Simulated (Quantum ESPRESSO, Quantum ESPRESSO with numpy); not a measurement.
# Band extrema and thermoelectric coefficients of PbSe (Clausthalite)

Wanted: the gap, valleys, effective masses and constant-relaxation-time transport of PbSe (Clausthalite).

Method: DFT PBE, scalar-relativistic, plane waves, PseudoDojo norm-conserving pseudopotentials, table sr-pbe-0.4.1-standard, in Quantum ESPRESSO 7.5.

Experimental background.

“Multiple valence bands convergence and strong phonon scattering lead to high thermoelectric performance in p-type PbSe” (2022, pmc:9296461) reports for PbSe, cubic rock salt, by infrared diffuse reflectance (undoped, melt-grown polycrystalline PbSe, 300 K): band gap (optical gap from Kubelka-Munk analysis) about 0.24 eV [optical gap from Kubelka-Munk diffuse reflectance of a polycrystalline sample …].

Most raw output is cut from this account.

**1. The structure**

Symmetry: Fm-3m, No. 225, cubic system. The conventional cell has a = 6.121 Å, b = 6.121 Å, c = 6.121 Å, α = 90.00°, β = 90.00°, γ = 90.00°. Nearest to Pb lie 6 Se at 3.06 Å. Se has 6 Pb at 3.06 Å nearest. Farther neighbours and most contacts between anions are not listed.

**2. A first look on a coarse mesh**

A cheap first run: it tells metal from semiconductor and sets the mesh and the occupations of what follows.

File probe.in:

```
&control
   calculation = 'scf'
   prefix = 'x'
   outdir = './tmp'
   pseudo_dir = './pseudo'
   tprnfor = .true.
   tstress = .true.
   verbosity = 'high'
/
&system
   ibrav = 0
   nat = 2
   ntyp = 2
   ecutwfc = 86.0
   occupations = 'smearing'
   smearing = 'gaussian'
   degauss = 0.01
/
&electrons
   conv_thr = 1.0d-07
   mixing_beta = 0.7
   electron_maxstep = 100
/
ATOMIC_SPECIES
 Pb    207.2000  Pb.upf
 Se     78.9710  Se.upf
CELL_PARAMETERS angstrom
     0.000000000    3.060650000    3.060650000
     3.060650000    0.000000000    3.060650000
     3.060650000    3.060650000    0.000000000
ATOMIC_POSITIONS crystal
 Pb     0.000000000   0.000000000   0.000000000
 Se     0.500000000   0.500000000   0.500000000
K_POINTS automatic
 6 6 6 0 0 0
```

The run is started by

```
> OMP_NUM_THREADS=1 mpirun -n 4 pw.x -nk 4 -in probe.in > probe.out
```

Elapsed: 7.9 s, on 4 MPI ranks of AMD EPYC 7R43, shared host; peak memory 0.08 GiB; 30 s of CPU time.

Numbers from this step:

```yaml
free_energy: -5215.3285 eV
energy_per_atom: -2607.6640 eV
volume_per_atom: 28.67 Å³
pressure: 2.331 GPa
gap_on_the_ground_state_mesh: 0.2975 eV
```

The cell starts compressed (2.3 GPa), and the mesh shows a gap of 0.30 eV.

**3. Ground state**

The self-consistent density of the unstrained cell, on which its band runs build.

scf.in, as its differences from probe.in of step 2:

```diff
@@ -7,3 +7,2 @@
    tstress = .true.
-   verbosity = 'high'
 /
@@ -16,6 +15,6 @@
    smearing = 'gaussian'
-   degauss = 0.01
+   degauss = 0.002
 /
 &electrons
-   conv_thr = 1.0d-07
+   conv_thr = 1.0d-12
    mixing_beta = 0.7
@@ -34,2 +33,2 @@
 K_POINTS automatic
- 6 6 6 0 0 0
+ 10 10 10 0 0 0
```

The run is started by

```
> OMP_NUM_THREADS=1 mpirun -n 4 pw.x -nk 4 -in scf.in > scf.out
```

Run time: 26 s. Hardware: 4 MPI ranks; peak memory 0.11 GiB.

This step gave:

- free energy: -5215.3246 eV
- energy per atom: -2607.6623 eV
- pressure: 2.426 GPa
- gap on the ground-state mesh: 0.2959 eV

The run ends at a pressure of 2.43 GPa.

**4. Bands over the whole zone**

Transport needs the bands over the whole zone. They are solved at fixed density on 18×18×18 points, with empty bands.

nscf.in, as its differences from scf.in of step 3:

```diff
@@ -1,3 +1,4 @@
 &control
-   calculation = 'scf'
+  verbosity = 'high'
+   calculation = 'nscf'
    prefix = 'x'
@@ -5,6 +6,5 @@
    pseudo_dir = './pseudo'
-   tprnfor = .true.
-   tstress = .true.
 /
 &system
+  nbnd = 23
    ibrav = 0
@@ -18,2 +18,4 @@
 &electrons
+  diago_full_acc = .true.
+  diago_thr_init = 1.0d-9
    conv_thr = 1.0d-12
@@ -33,2 +35,2 @@
 K_POINTS automatic
- 10 10 10 0 0 0
+ 18 18 18 0 0 0
```

The run is started by

```
> OMP_NUM_THREADS=1 mpirun -n 4 pw.x -nk 4 -in nscf.in > nscf.out
```

The job ended after 48 s (4 MPI ranks; peak memory 0.08 GiB; 3.2 min of CPU time).

This step gave:

```
gap on the band mesh : 0.2959 eV
```

**5. Locating the extrema**

An extremum need not lie on a mesh point. Small steps around each candidate give slope and curvature, and a Newton step moves towards the true extremum.

File bands.in:

```
&control
  verbosity = 'high'
   calculation = 'bands'
   prefix = 'x'
   outdir = './tmp'
   pseudo_dir = './pseudo'
/
&system
  nbnd = 23
   ibrav = 0
   nat = 2
   ntyp = 2
   ecutwfc = 86.0
   occupations = 'smearing'
   smearing = 'gaussian'
   degauss = 0.002
/
&electrons
  diago_full_acc = .true.
  diago_thr_init = 1.0d-9
   conv_thr = 1.0d-12
   mixing_beta = 0.7
   electron_maxstep = 100
/
ATOMIC_SPECIES
 Pb    207.2000  Pb.upf
 Se     78.9710  Se.upf
CELL_PARAMETERS angstrom
     0.000000000    3.060650000    3.060650000
     3.060650000    0.000000000    3.060650000
     3.060650000    3.060650000    0.000000000
ATOMIC_POSITIONS crystal
 Pb     0.000000000   0.000000000   0.000000000
 Se     0.500000000   0.500000000   0.500000000
K_POINTS crystal
 19
   0.000000000  0.166666667 -0.222222222 1
   0.000000000  0.190722928 -0.198165961 1
   0.024056261  0.166666667 -0.198165961 1
   0.024056261  0.190722928 -0.222222222 1
   0.017010345  0.183677012 -0.188201531 1
  -0.017010345  0.183677012 -0.222222222 1
   0.017010345  0.200687358 -0.205211877 1
  -0.017010345  0.166666667 -0.205211877 1
   0.034020691  0.183677012 -0.205211877 1
   0.000000000  0.149656321 -0.205211877 1
   0.000000000  0.142610405 -0.246278483 1
  -0.024056261  0.166666667 -0.246278483 1
  -0.024056261  0.142610405 -0.222222222 1
  -0.017010345  0.149656321 -0.256242913 1
   0.017010345  0.149656321 -0.222222222 1
  -0.017010345  0.132645976 -0.239232568 1
   0.017010345  0.166666667 -0.239232568 1
  -0.034020691  0.149656321 -0.239232568 1
   0.000000000  0.183677012 -0.239232568 1
```

The run is started by

```
> OMP_NUM_THREADS=1 mpirun -n 4 pw.x -nk 4 -in bands.in > bands.out
```

Run time: 6 s. Hardware: 4 MPI ranks; peak memory 0.08 GiB.

**6. Locating the extrema**

File bands.in:

```
&control
  verbosity = 'high'
   calculation = 'bands'
   prefix = 'x'
   outdir = './tmp'
   pseudo_dir = './pseudo'
/
&system
  nbnd = 23
   ibrav = 0
   nat = 2
   ntyp = 2
   ecutwfc = 86.0
   occupations = 'smearing'
   smearing = 'gaussian'
   degauss = 0.002
/
&electrons
  diago_full_acc = .true.
  diago_thr_init = 1.0d-9
   conv_thr = 1.0d-12
   mixing_beta = 0.7
   electron_maxstep = 100
/
ATOMIC_SPECIES
 Pb    207.2000  Pb.upf
 Se     78.9710  Se.upf
CELL_PARAMETERS angstrom
     0.000000000    3.060650000    3.060650000
     3.060650000    0.000000000    3.060650000
     3.060650000    3.060650000    0.000000000
ATOMIC_POSITIONS crystal
 Pb     0.000000000   0.000000000   0.000000000
 Se     0.500000000   0.500000000   0.500000000
K_POINTS crystal
 19
   0.000000000  0.170389828 -0.234202076 1
   0.000000000  0.178408582 -0.226183322 1
   0.008018754  0.170389828 -0.226183322 1
   0.008018754  0.178408582 -0.234202076 1
   0.005670115  0.176059944 -0.222861845 1
  -0.005670115  0.176059944 -0.234202076 1
   0.005670115  0.181730059 -0.228531961 1
  -0.005670115  0.170389828 -0.228531961 1
   0.011340230  0.176059944 -0.228531961 1
   0.000000000  0.164719713 -0.228531961 1
   0.000000000  0.162371075 -0.242220829 1
  -0.008018754  0.170389828 -0.242220829 1
  -0.008018754  0.162371075 -0.234202076 1
  -0.005670115  0.164719713 -0.245542306 1
   0.005670115  0.164719713 -0.234202076 1
  -0.005670115  0.159049598 -0.239872191 1
   0.005670115  0.170389828 -0.239872191 1
  -0.011340230  0.164719713 -0.239872191 1
   0.000000000  0.176059944 -0.239872191 1
```

Elapsed: 5.9 s, on 4 MPI ranks; peak memory 0.08 GiB.

**7. Effective masses**

Central differences along 13 directions give the curvature at each extremum. Two step lengths are used, which the caption names.

File bands.in:

```
&control
  verbosity = 'high'
   calculation = 'bands'
   prefix = 'x'
   outdir = './tmp'
   pseudo_dir = './pseudo'
/
&system
  nbnd = 23
   ibrav = 0
   nat = 2
   ntyp = 2
   ecutwfc = 86.0
   occupations = 'smearing'
   smearing = 'gaussian'
   degauss = 0.002
/
&electrons
  diago_full_acc = .true.
  diago_thr_init = 1.0d-9
   conv_thr = 1.0d-12
   mixing_beta = 0.7
   electron_maxstep = 100
/
ATOMIC_SPECIES
 Pb    207.2000  Pb.upf
 Se     78.9710  Se.upf
CELL_PARAMETERS angstrom
     0.000000000    3.060650000    3.060650000
     3.060650000    0.000000000    3.060650000
     3.060650000    3.060650000    0.000000000
ATOMIC_POSITIONS crystal
 Pb     0.000000000   0.000000000   0.000000000
 Se     0.500000000   0.500000000   0.500000000
K_POINTS crystal
 159
   0.000000000  0.000000000 -0.500000000 1
   0.000000000  0.019484703 -0.480515297 1
   0.019484703  0.000000000 -0.480515297 1
   0.019484703  0.019484703 -0.500000000 1
   0.013777766  0.013777766 -0.472444469 1
  -0.013777766  0.013777766 -0.500000000 1
   0.013777766  0.027555531 -0.486222234 1
  -0.013777766  0.000000000 -0.486222234 1
      [... 151 more points cut here ...]
```

Run time: 38 s. Hardware: 4 MPI ranks; peak memory 0.08 GiB.

Numbers from this step:

```
gap                             : 0.2959 eV
least direct gap at the extrema : 0.2959 eV
```

Principal masses from central differences at 0.008 and 0.03 1/Å; none where several bands meet, where no mass tensor could be fitted or where the gap at the point is too small for a parabola; 0.04 and 0.08 1/Å away from Γ, extrapolated to zero step, since the plane-wave count jumps with k; further search points (duplicates, points on the flank of a listed extremum, points without a mass tensor) are left out. Band extrema:

| band | point | k1 | k2 | k3 | valleys in the zone | degeneracy | E - E_VBM (eV) | direct gap there (eV) | m1 (m_e) | m2 (m_e) | m3 (m_e) | DOS mass of one valley (m_e) | conductivity mass (m_e) | non-parabolicity (1/eV) |
| --- | --- | --- | --- | --- | --- | --- | --- | --- | --- | --- | --- | --- | --- | --- |
| conduction | L | 0 | 0 | 0.5 | 4 | 1 | 0.2959 | 0.2959 | 0.116 | 0.122 | 0.122 | 0.12 | 0.12 | 1.3 |
| valence | L | 0 | 0 | 0.5 | 4 | 1 | 0 | 0.2959 | 0.1 | 0.1 | 0.134 | 0.111 | 0.11 | 1.4 |

Cartesian directions of the cell. Directional masses, by row:

| band | point | branch from the edge | offset from the edge (eV) | m along 100 (m_e) | m along 010 (m_e) | m along 001 (m_e) | m along 110 (m_e) | m along 101 (m_e) | m along 011 (m_e) | m along 111 (m_e) |
| --- | --- | --- | --- | --- | --- | --- | --- | --- | --- | --- |
| conduction | L | 1 | 0 | 0.125 | 0.125 | 0.125 | 0.118 | 0.121 | 0.121 | 0.12 |
| valence | L | 1 | 0 | 0.113 | 0.113 | 0.113 | 0.12 | 0.0994 | 0.0994 | 0.102 |

The band alignment (eV, zero at the valence-band maximum):

|  | energy (eV) |
| --- | --- |
| conduction L | 0.30 |
| valence L | 0.00 |
| valence general | -0.39 |

The refined gap is 0.296 eV, within a few meV of the value on the ground-state mesh. Spin–orbit coupling is left out, and with these heavy atoms it can move the edges and change the masses.

**8. Transport from the interpolated bands**

Boltzmann transport with one relaxation time: doping only moves the chemical potential, and τ drops out of the Seebeck and Hall coefficients.

This step: DFT PBE, scalar-relativistic, plane waves, PseudoDojo norm-conserving pseudopotentials, table sr-pbe-0.4.1-standard (Quantum ESPRESSO with numpy post-processing).

Numbers from this step:

```yaml
hole_density_of_states_mass_at_300_k: 0.306 m_e, all valleys
electron_density_of_states_mass_at_300_k: 0.325 m_e, all valleys; rough where light
gap_used: 0.2959 eV
```

Rigid bands, constant relaxation time; rows that the mesh does not resolve are left out; x, y and z agree. Transport, by row, the first 40 of 46 rows:

| T (K) | doping (cm^-3, + holes) | mu - E_VBM (eV) | S x (uV/K) | sigma/tau x (1/(Ω m s)) | kappa_e/tau x (W/(m K s)) | S² sigma/tau x (W/(m K² s)) | R_H, B along z (cm³/C) | Lorenz number (1e-8 V²/K²) | conductivity mass (m_e) | minority/majority carriers | mean S with tau ~ 1/DOS (uV/K) |
| --- | --- | --- | --- | --- | --- | --- | --- | --- | --- | --- | --- |
| 300 | -1.00e21 | 0.8461 | -26.6 | 9.47e19 | 6.94e14 | 6.71e10 | -0.00379 | 2.44 | 0.298 | 2.60e-17 | -3.8 |
| 300 | -3.00e20 | 0.6191 | -40.9 | 3.46e19 | 2.53e14 | 5.80e10 | -0.0167 | 2.44 | 0.245 | 5.60e-13 | -11.3 |
| 300 | -1.00e20 | 0.4831 | -61.1 | 1.39e19 | 9.92e13 | 5.20e10 | -0.0564 | 2.37 | 0.202 | 3.30e-10 | -19.5 |
| 300 | -3.00e19 | 0.3876 | -103.1 | 5.03e18 | 3.33e13 | 5.35e10 | -0.202 | 2.21 | 0.168 | 4.40e-8 | -51.3 |
| 300 | -3.00e18 | 0.2898 | -257.3 | 5.83e17 | 3.37e12 | 3.86e10 | -2.08 | 1.93 | 0.145 | 1.90e-5 | -197.7 |
| 300 | -1.00e18 | 0.2579 | -347.2 | 1.97e17 | 1.14e12 | 2.38e10 | -6.26 | 1.93 | 0.143 | 2.00e-4 | -286.2 |
| 300 | -1.00e17 | 0.1973 | -512.2 | 2.07e16 | 3.74e11 | 5.43e9 | -57.5 | 6.02 | 0.139 | 0.02 | -450.9 |
| 300 | 1.00e17 | 0.0962 | 510.9 | 2.21e16 | 3.65e11 | 5.78e9 | 56.8 | 5.49 | 0.13 | 0.02 | 456 |
| 300 | 1.00e18 | 0.0355 | 342.2 | 2.12e17 | 1.21e12 | 2.48e10 | 6.12 | 1.91 | 0.133 | 2.00e-4 | 284.1 |
| 300 | 3.00e18 | 0.0034 | 252.4 | 6.24e17 | 3.59e12 | 3.98e10 | 2.03 | 1.91 | 0.135 | 1.90e-5 | 194.8 |
| 300 | 3.00e19 | -0.0954 | 100.2 | 5.26e18 | 3.51e13 | 5.29e10 | 0.198 | 2.22 | 0.161 | 4.10e-8 | 40.8 |
| 300 | 1.00e20 | -0.1881 | 63.1 | 1.39e19 | 1.04e14 | 5.54e10 | 0.0543 | 2.49 | 0.202 | 3.50e-10 | 7 |
| 300 | 3.00e20 | -0.3015 | 59.3 | 3.32e19 | 2.77e14 | 1.17e11 | 0.0148 | 2.78 | 0.255 | 1.40e-12 | -6.5 |
| 300 | 1.00e21 | -0.4261 | 60.9 | 9.88e19 | 6.87e14 | 3.67e11 | 0.00366 | 2.32 | 0.285 | 3.50e-15 | 12.5 |
| 600 | -1.00e21 | 0.8357 | -53.6 | 9.38e19 | 1.38e15 | 2.70e11 | -0.00373 | 2.46 | 0.301 | 1.50e-9 | -8.8 |
| 600 | -3.00e20 | 0.6052 | -80.5 | 3.40e19 | 4.89e14 | 2.20e11 | -0.0166 | 2.4 | 0.249 | 4.20e-7 | -23.5 |
| 600 | -1.00e20 | 0.4627 | -119.7 | 1.33e19 | 1.84e14 | 1.90e11 | -0.0561 | 2.31 | 0.212 | 2.00e-5 | -50.3 |
| 600 | -3.00e19 | 0.3551 | -185.9 | 4.54e18 | 6.04e13 | 1.57e11 | -0.199 | 2.22 | 0.186 | 5.30e-4 | -111.4 |
| 600 | -1.00e19 | 0.2821 | -259.3 | 1.62e18 | 2.63e13 | 1.09e11 | -0.595 | 2.71 | 0.175 | 0.0065 | -183.6 |
| 600 | -3.00e18 | 0.2171 | -292.8 | 5.68e17 | 2.66e13 | 4.87e10 | -1.53 | 7.8 | - | 0.071 | -223.1 |
| 600 | -1.00e18 | 0.176 | -179.5 | 3.34e17 | 3.83e13 | 1.08e10 | -1.46 | 19.1 | - | 0.34 | -135.9 |
| 600 | -1.00e17 | 0.1504 | -12.9 | 2.93e17 | 4.28e13 | 48600000 | -0.13 | 24.3 | - | 0.89 | -5.7 |
| 600 | 1.00e17 | 0.1444 | 30.9 | 2.94e17 | 4.28e13 | 2.81e8 | 0.266 | 24.3 | - | 0.89 | 28 |
| 600 | 1.00e18 | 0.1187 | 194.5 | 3.38e17 | 3.83e13 | 1.28e10 | 1.54 | 18.8 | - | 0.34 | 151.1 |
| 600 | 3.00e18 | 0.0777 | 301.8 | 5.80e17 | 2.74e13 | 5.28e10 | 1.53 | 7.87 | - | 0.071 | 223.3 |
| 600 | 1.00e19 | 0.0131 | 266.9 | 1.65e18 | 3.04e13 | 1.18e11 | 0.586 | 3.06 | 0.172 | 0.0066 | 176 |
| 600 | 3.00e19 | -0.0584 | 197.3 | 4.56e18 | 7.34e13 | 1.78e11 | 0.195 | 2.68 | 0.185 | 5.50e-4 | 100.6 |
| 600 | 1.00e20 | -0.1579 | 143.2 | 1.30e19 | 2.28e14 | 2.66e11 | 0.0535 | 2.92 | 0.217 | 2.40e-5 | 35.1 |
| 600 | 3.00e20 | -0.2702 | 125.1 | 3.26e19 | 5.74e14 | 5.11e11 | 0.0148 | 2.93 | 0.259 | 9.20e-7 | 2.6 |
| 600 | 1.00e21 | -0.4079 | 99.7 | 9.43e19 | 1.28e15 | 9.37e11 | 0.00346 | 2.27 | 0.299 | 1.90e-8 | 9 |
| 900 | -1.00e21 | 0.818 | -81.1 | 9.23e19 | 2.06e15 | 6.08e11 | -0.0036 | 2.48 | 0.305 | 1.00e-6 | -15.4 |
| 900 | -3.00e20 | 0.5816 | -118.9 | 3.30e19 | 7.15e14 | 4.66e11 | -0.0162 | 2.41 | 0.256 | 7.30e-5 | -41 |
| 900 | -1.00e20 | 0.4285 | -170.6 | 1.25e19 | 2.77e14 | 3.65e11 | -0.0545 | 2.45 | 0.225 | 0.0016 | -83.9 |
| 900 | -3.00e19 | 0.3045 | -229.5 | 4.29e18 | 1.53e14 | 2.26e11 | -0.175 | 3.96 | 0.202 | 0.025 | -143.5 |
| 900 | -1.00e19 | 0.2226 | -198.7 | 2.01e18 | 1.99e14 | 7.94e10 | -0.293 | 11 | - | 0.18 | -141.2 |
| 900 | -3.00e18 | 0.1763 | -77.6 | 1.53e18 | 2.47e14 | 9.20e9 | -0.178 | 17.9 | - | 0.57 | -71.9 |
| 900 | -1.00e18 | 0.1613 | -20.8 | 1.47e18 | 2.55e14 | 6.35e8 | -0.0891 | 19.2 | - | 0.83 | -37.4 |
| 900 | -1.00e17 | 0.1545 | 6.5 | 1.46e18 | 2.57e14 | 62200000 | -0.0442 | 19.5 | - | 0.98 | -20.7 |
| 900 | 1.00e17 | 0.153 | 12.6 | 1.46e18 | 2.57e14 | 2.34e8 | -0.034 | 19.5 | - | 0.98 | -16.9 |
| 900 | 1.00e18 | 0.1462 | 40.1 | 1.47e18 | 2.57e14 | 2.36e9 | 0.0117 | 19.5 | - | 0.83 | 0.1 |

Mean of the diagonal. Seebeck coefficient against p-type doping:

| p-type doping (cm^-3) | 300 K (μV/K) | 600 K (μV/K) | 900 K (μV/K) |
| --- | --- | --- | --- |
| 1.0e17 | 511 | 30.9 | 12.6 |
| 1.0e18 | 342 | 194 | 40.1 |
| 3.0e18 | 252 | 302 | 98.2 |
| 1.0e19 | - | 267 | 228 |
| 3.0e19 | 100 | 197 | 271 |
| 1.0e20 | 63.1 | 143 | 223 |
| 3.0e20 | 59.3 | 125 | 181 |
| 1.0e21 | 60.9 | 99.7 | 135 |

The density of states has structure finer than the step of the table below, so its rows give means over 0.1 eV, whole bins alone (the curve runs from -1.5 to 1.78 eV). Peaks (eV: height): -0.82: 3.64.

Table of density of states by energy, zero at the valence-band maximum; means over each step:

energy (eV), density of states (states/eV/cell) and a bar:
```
     -1.4       1.30 ################
     -1.3       0.90 ###########
     -1.2       1.01 #############
     -1.1       1.14 ##############
     -1.0       1.36 #################
     -0.9       1.89 ########################
     -0.8       2.38 ##############################
     -0.7       1.15 ###############
     -0.6       0.85 ###########
     -0.5       0.69 #########
     -0.4       0.45 ######
     -0.3       0.14 ##
     -0.2       0.06 #
     -0.1       0.03 
      0.0       0.00 
      0.1       0.00 
      0.2       0.00 
      0.3       0.01 
      0.4       0.03 
      0.5       0.06 #
      0.6       0.10 #
      0.7       0.15 ##
      0.8       0.22 ###
      0.9       0.29 ####
      1.0       0.39 #####
      1.1       0.56 #######
      1.2       0.72 #########
      1.3       0.83 ##########
      1.4       0.94 ############
      1.5       1.05 #############
      1.6       1.11 ##############
      1.7       1.20 ###############
```

The hot, lightly doped rows show conduction by both carriers. Its onset is set by the gap, which a semilocal level does not get right.

Settings: bands on 18×18×18 points, 1247 star functions (5 a point), sums on 108×108×108; no shift of the gap.

The thermal density-of-states mass of electrons, 0.33 mₑ, agrees with 0.30 mₑ from the curvature and the valley count.

**9. Outcome**

- gap: 0.296 eV, direct
- valence-band maximum: L
- conduction-band minimum: L
- electron masses (mₑ): 0.116, 0.122, 0.122
- electron valleys: 4
- hole masses (mₑ): 0.1, 0.1, 0.134
- hole valleys: 4

What this shows: PbSe (Clausthalite) has a direct gap of 0.30 eV at this level, from L to L, with conductivity masses of 0.12 mₑ (from the curvature) for electrons and 0.11 mₑ for holes. The conduction valley is nearly isotropic. It turns non-parabolic quickly (1.3 per eV), so the mass rises with filling. At 1e20 cm⁻³ and 300 K the power factor over τ is about equal for electrons and holes. At low doping and high temperature, carriers excited across this gap cut the Seebeck coefficient and raise the Lorenz number. Semilocal functionals usually give gaps that are too small, and light masses that are too light along with them. Spin–orbit coupling is left out, which can shift and split bands of the heavier elements.

Calculation against experiment:

| quantity | measured | PBE PseudoDojo norm-conserving, Quantum ESPRESSO |
| --- | --- | --- |
| band gap (least gap) (eV) | 0.24 | 0.30 (+0.06 eV) |

Measured values from pmc:9296461 (2022).

Verdict: The band gap is off by +0.06 eV. An optical gap can lie under the band gap by the exciton's binding. Spin-orbit coupling, left out here, can change the gap with such heavy elements. Zero-point and thermal motion shift the measured gap.

[Launcher and loader lines and one remark on files are left out of these logs.]

[Logs are printed without paths, hosts, clocks, repeated set-up lines and the standing remarks that a program may print on its own settings, such as how far it seeks lower states.]

[Hosts, paths, dates, database ids (printed as entryN), source tags and the programs' standing remarks are cut or masked in the printed files.]
